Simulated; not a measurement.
# Zone-boundary phonon frequencies of CaO at L from its elastic constants

Sound measurements give the elastic constants of a crystal, but the vibrations at the edge of the Brillouin zone need neutron or X-ray scattering. Anyone planning such an experiment on rocksalt CaO would like to know beforehand where to look. Along [111] the crystal is a stack of alternating calcium and oxygen planes. If only neighbouring planes are coupled, the elastic constants fix every frequency at the zone-boundary point L. The first attempt below contains an error in one frequency, which a check exposes and which is then corrected.

## The chain of planes

In a wave along [111] each plane moves rigidly, so the harmonic crystal reduces to a linear chain with two planes a period. The approximation is to keep one spring K, between neighbouring planes only. The equations of motion then give

ω² = K(1/M₁ + 1/M₂) ± K√[(1/M₁ + 1/M₂)² − 4 sin²(qd)/(M₁M₂)]

where d is the plane spacing and L lies at q = π/2d. A uniform strain ε stretches each spring by εd. The force Kεd acts on the area v/2d, where v is the cell volume, so the modulus is

C = 2Kd²/v, or K = Cv/2d²

No internal shift of the ions spoils this step, because every ion in the rocksalt structure sits at a centre of inversion.

| quantity | symbol | value | unit | origin |
| --- | --- | --- | --- | --- |
| elastic constant C₁₁, ions relaxed, 0 K | C_11 | 260.4 | GPa | computed [1] |
| elastic constant C₁₂, ions relaxed, 0 K | C_12 | 63.03 | GPa | computed [1] |
| elastic constant C₄₄, ions relaxed, 0 K | C_44 | 79.98 | GPa | computed [1] |
| cubic lattice constant | a | 4.7079 | Å | computed [1] |
| mass of Ca | M_1 | 40.078 | u | tabulated atomic mass (natural abundance) |
| mass of O | M_2 | 15.999 | u | tabulated atomic mass (natural abundance) |

[1] Computed: unnamed code, DFT LDA, scalar-relativistic, plane waves, PAW.

Constants: u = 1.6605×10⁻²⁷ kg; c = 2.9979×10⁸ m/s.

The elastic constants and the lattice constant are computed values for the static crystal; the starting structure came from the Crystallography Open Database.

## First attempt

The geometry comes first:

d = a/(2√3) = 4.7079 Å/(2√3) = 1.359 Å

v = a³/4 = (4.7079 Å)³/4 = 26.09 Å³

The modulus of the longitudinal wave along [111] is

C_L = (C₁₁ + 2C₁₂ + 4C₄₄)/3 = (260.4 + 2 × 63.03 + 4 × 79.98)/3 GPa = 235.5 GPa

For long waves the lower branch becomes ordinary sound, with density ρ = (M₁ + M₂)u/v:

v_L = √(C_L/ρ) = √[235.5×10⁹ Pa × 26.09×10⁻³⁰ m³ / ((40.078 + 15.999) × 1.6605×10⁻²⁷ kg)] = 8123 m/s

The longitudinal spring is

K_L = C_L v/2d² = 235.5×10⁹ Pa × 26.09×10⁻³⁰ m³ / [2 × (1.359×10⁻¹⁰ m)²] = 166.3 N/m

Now the acoustic branch at L. The wave is the shortest the chain carries, and neighbouring planes swing against each other, so the reduced mass enters. Division by 2πc, with a factor 100 from m⁻¹ to cm⁻¹, gives the wavenumber:

ν̃_LA = √[2 × 166.3 × (1/40.078 + 1/15.999)/(1.6605×10⁻²⁷)] / (2π × 2.9979×10⁸ × 100) = 702.6 cm⁻¹

In the optical mode the light oxygen planes move between calcium planes at rest:

ν̃_LO = √[2 × 166.3/(15.999 × 1.6605×10⁻²⁷)] / (2π × 2.9979×10⁸ × 100) = 594.0 cm⁻¹

## The branches are in the wrong order

The acoustic branch now ends above the optical one. That is impossible: the two differ only in the sign before the square root, and the acoustic branch has the minus sign.

The fault is the reduced mass. At L, sin²(qd) = 1, and the root becomes 1/M₂ − 1/M₁. The two solutions are

ω = √(2K/M₁) and ω = √(2K/M₂)

Successive planes of the same kind move in opposite senses at L. A plane between two of them feels forces that cancel, and it rests. Only one sublattice moves in each mode, with its own mass. The reduced mass belongs to the optical mode at the zone centre, where the two sublattices do swing against each other; 702.6 cm⁻¹ is the chain's frequency there.

The corrected acoustic value, with calcium moving, is

ν̃_LA = √[2 × 166.3/(40.078 × 1.6605×10⁻²⁷)] / (2π × 2.9979×10⁸ × 100) = 375.3 cm⁻¹

The optical value stands. For transverse waves the modulus is (C₁₁ − C₁₂ + C₄₄)/3, so

K_T = [(260.4 − 63.03 + 79.98)/3]×10⁹ Pa × 26.09×10⁻³⁰ m³ / [2 × (1.359×10⁻¹⁰ m)²] = 65.30 N/m

ν̃_TA = √[2 × 65.30/(40.078 × 1.6605×10⁻²⁷)] / (2π × 2.9979×10⁸ × 100) = 235.2 cm⁻¹

The upper transverse mode follows from the masses alone: it lies above the lower one by the same factor as in the longitudinal pair, 594.0/375.3 = 1.583, which puts it at roughly 370 cm⁻¹.

## Against the full phonon calculation

The reference is a linear-response calculation made directly at L, with the same density functional (LDA) and practically the same volume. It therefore tests the chain, not the functional.

All computed frequencies at L (computed: unnamed code, DFT LDA, scalar-relativistic, plane waves, PAW):

| mode | frequency (cm⁻¹) |
| --- | --- |
| 1 | 189.4 |
| 2 | 189.4 |
| 3 | 324.0 |
| 4 | 324.0 |
| 5 | 383.5 |
| 6 | 486.1 |

The degenerate pairs are the transverse modes, and the single ones are longitudinal.

| quantity | estimate | reference | unit | estimate less reference |
| --- | --- | --- | --- | --- |
| lower longitudinal mode at L, against the phonon calculation at that wavevector | 375.3 | 383.5 (a) | cm⁻¹ | −8.2 (−2.1 %) |
| upper longitudinal mode at L, against the phonon calculation at that wavevector | 594.0 | 486.1 (a) | cm⁻¹ | +108 (+22 %) |
| lower transverse mode at L, against the phonon calculation at that wavevector | 235.2 | 189.4 (a) | cm⁻¹ | +45.8 (+24 %) |

(a) Full calculation, as in [1].

The lower longitudinal mode is close, while the other two estimates are too high by more than a fifth. No adjustment of the elastic constants could repair this. Neighbour springs demand the ratio 1.583 for both polarisations, whereas the full calculation has roughly 1.3 for the longitudinal pair (486.1/383.5) and roughly 1.7 for the transverse (324.0/189.4).

Longer springs show what is missing. Let K₁ and K₃ join first and third neighbours, and let K_Ca and K_O join successive planes of one kind. A strain stretches each spring in proportion to its length, and its energy grows as the square. Counting the springs in one cell, the K drawn from the elastic constant obeys

2K = 2K₁ + 4K_Ca + 4K_O + 18K₃

At L the calcium mode has M₁ω² = 2K₁ + 4K_Ca + 2K₃, and the oxygen mode has K_O in place of K_Ca. Hence

2K − M₁ω² = 4K_O + 16K₃ (calcium moves)

2K − M₂ω² = 4K_Ca + 16K₃ (oxygen moves)

To this range, the high upper longitudinal estimate means that K_Ca + 4K₃ is positive. The good lower one means only that K_O + 4K₃ nearly vanishes, not that distant planes are uncoupled. Together they make K_Ca larger than K_O for longitudinal motion. A conjectured reason is the easily polarised oxygen ion, whose electron cloud can link the calcium planes on either side of it.

Transverse motion has its own set of springs. There the lower estimate is well above the reference, so K_O + 4K₃ is clearly positive.

Both readings take calcium to be the ion that moves in the lower mode, as the masses suggest. The force constants of the full calculation confirm it.

The runs behind the computed values (settings):

| task | program | k mesh | q mesh or supercell | cutoff | occupations | volume an atom (Å³) | gap on the mesh (eV) |
| --- | --- | --- | --- | --- | --- | --- | --- |
| elastic | unnamed code | 8×8×8 | none | 590 eV | gaussian 0.02 eV | 13.044 | 3.45 |
| phonons by linear response | unnamed code | 8×8×8 | 4×4×4 | 420 eV | fixed | 13.043 | 3.45 |

The two runs do not agree perfectly even for long waves: the acoustic slope in the phonon calculation gives a longitudinal sound speed along [111] about 2 % above the v_L found here. That is as large as the miss of the lower longitudinal mode, which should therefore not be used to fix the sign of a spring. The large misses are well beyond such an effect.

## Use in planning a scattering scan

The estimates can set the energy range of a scan along [111] to L. The window should reach about a third below each estimate and a tenth above it. This covers the errors of the chain seen here and the habit of LDA of making such crystals too stiff: an excess of 10 % in the elastic constants raises the frequencies by 5 %. Measured elastic constants would remove that second error but not the first.

A search window can bear such an error. Assigning a measured peak, or finding the gap between branches, cannot: the chain separates the longitudinal modes by 218.7 cm⁻¹, the full calculation by only 102.6 cm⁻¹. Those tasks need the full phonon calculation or the measurement itself.

Measured cost of this study's runs, whether or not they are used above (LDA, CaO, 2 atoms), all on 4 threads of Arm Neoverse N1, shared host:

| run | k-mesh | cutoff | q-mesh | runs | wall time |
| --- | --- | --- | --- | --- | --- |
| cell relaxation | 8×8×8 | 590 eV | – | 1 | 3.6 s |
| elastic constants | 8×8×8 | 590 eV | – | 1 | 5.1 s |
| cell relaxation | 10×10×10 | 420 eV | – | 1 | 4.7 s |
| cell relaxation | 8×8×8 | 420 eV | – | 2 | 1.7 to 3.7 s each |
| DFPT phonons | 8×8×8 | 420 eV | 4×4×4 | 1 | 60 s |
